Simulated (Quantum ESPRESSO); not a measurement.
## Ag (Silver): heat capacity C_V against temperature, fitted and tested on a withheld row

System: Ag (Silver), 1 Ag in the cell, space group Fm-3m. Cell as run: a = 2.933, b = 2.933, c = 2.933 Å, angles 60.0, 60.0, 60.0°, 1 atoms. From the study “Ag (Silver): phonons and their coupling to the electrons”.

Method: DFT PBE, scalar-relativistic, plane waves, PseudoDojo norm-conserving pseudopotentials (Quantum ESPRESSO 7.5). Settings shared by all rows: cutoff 82 Ry, 16×16×16 k-mesh, Marzari-Vanderbilt occupations, smearing width 0.02 Ry, 4×4×4 q-mesh, acoustic sum rule “crystal”, DOS mesh 19×19×19. These are harmonic frequencies at zero temperature: anharmonic shifts and linewidths and thermal expansion are left out.

Harmonic thermodynamic functions per atom, summed over the density of states scaled to three modes an atom; melting is ignored.

Computed values, one withheld:

```
temperature (K)  heat capacity C_V (J/mol-atom/K)
              0                              0.00
             50                             13.02
            100                             20.71
            200                             23.76
            300                             24.41
            400                             24.64
            500                                 ?
            600                             24.81
            700                             24.84
            800                             24.87
            900                             24.88
           1000                             24.89
```

Q: What heat capacity C_V should the row at temperature = 500 K hold? Fit a suitable law to the other rows.

**Law.** At high temperature the harmonic heat capacity approaches 3R as C_V = 3R (1 − Θ²/20T² + b/T⁴), a parabola in 1/T², with Θ the second-moment Debye temperature. Only rows above 0.85 × 3R are used. In symbols, C_V = c0 + c1 w + c2 w², w = 10⁴/T², with heat capacity C_V in J/mol-atom/K.

**Fit.** Least squares on 8 rows gives c0 = 24.9407, c1 = -4.8186 and c2 = 0.38248.

```
temperature (K)         w  computed     fit  computed − fit
            200      0.25     23.76  23.760           0.000
            300   0.11111     24.41  24.410           0.000
            400    0.0625     24.64  24.641          -0.001
            600  0.027778     24.81  24.807           0.003
            700  0.020408     24.84  24.843          -0.003
            800  0.015625     24.87  24.866           0.004
            900  0.012346     24.88  24.881          -0.001
           1000      0.01     24.89  24.893          -0.003
```

The intercept, 24.94, stands against 3R = 24.94 J/(mol K). From the linear term, Θ = √(−20 × 10⁴ c1 / c0) = 197 K.

**Prediction.** At temperature = 500 K, w = 0.04, so the law predicts 24.749 J/mol-atom/K. The computed value is 24.75 J/mol-atom/K, within one unit of its last digit of the prediction. The row lies between fitted rows, so this is an interpolation. The miss is of the size of the rounding of the printed values.

Wall times in the study that this comes from, which may hold more runs than are used here (PBE, Ag, 1 atom, k-mesh 16×16×16, cutoff 82 Ry, q-mesh 4×4×4), on shared hosts:

| program | run | hardware | wall time |
| --- | --- | --- | --- |
| Quantum ESPRESSO's ph.x | phonons by linear response | 4 MPI ranks of Arm Neoverse V1 | 67 min |
| Quantum ESPRESSO's matdyn.x | phonon density of states, Eliashberg function | 1 thread of Arm Neoverse V1 | 22 s |

Each time is that of one step. Some steps read the files of earlier runs, which need not all be listed here.

[Host names and launcher messages were left out of these logs when they were recorded.]

[Logs are printed without paths, hosts, clocks, repeated set-up lines and the standing remarks that a program may print on its own settings, such as how far it seeks lower states.]

[Hosts, paths, dates, database ids (printed as entryN), source tags and the programs' standing remarks are cut or masked in the printed files.]
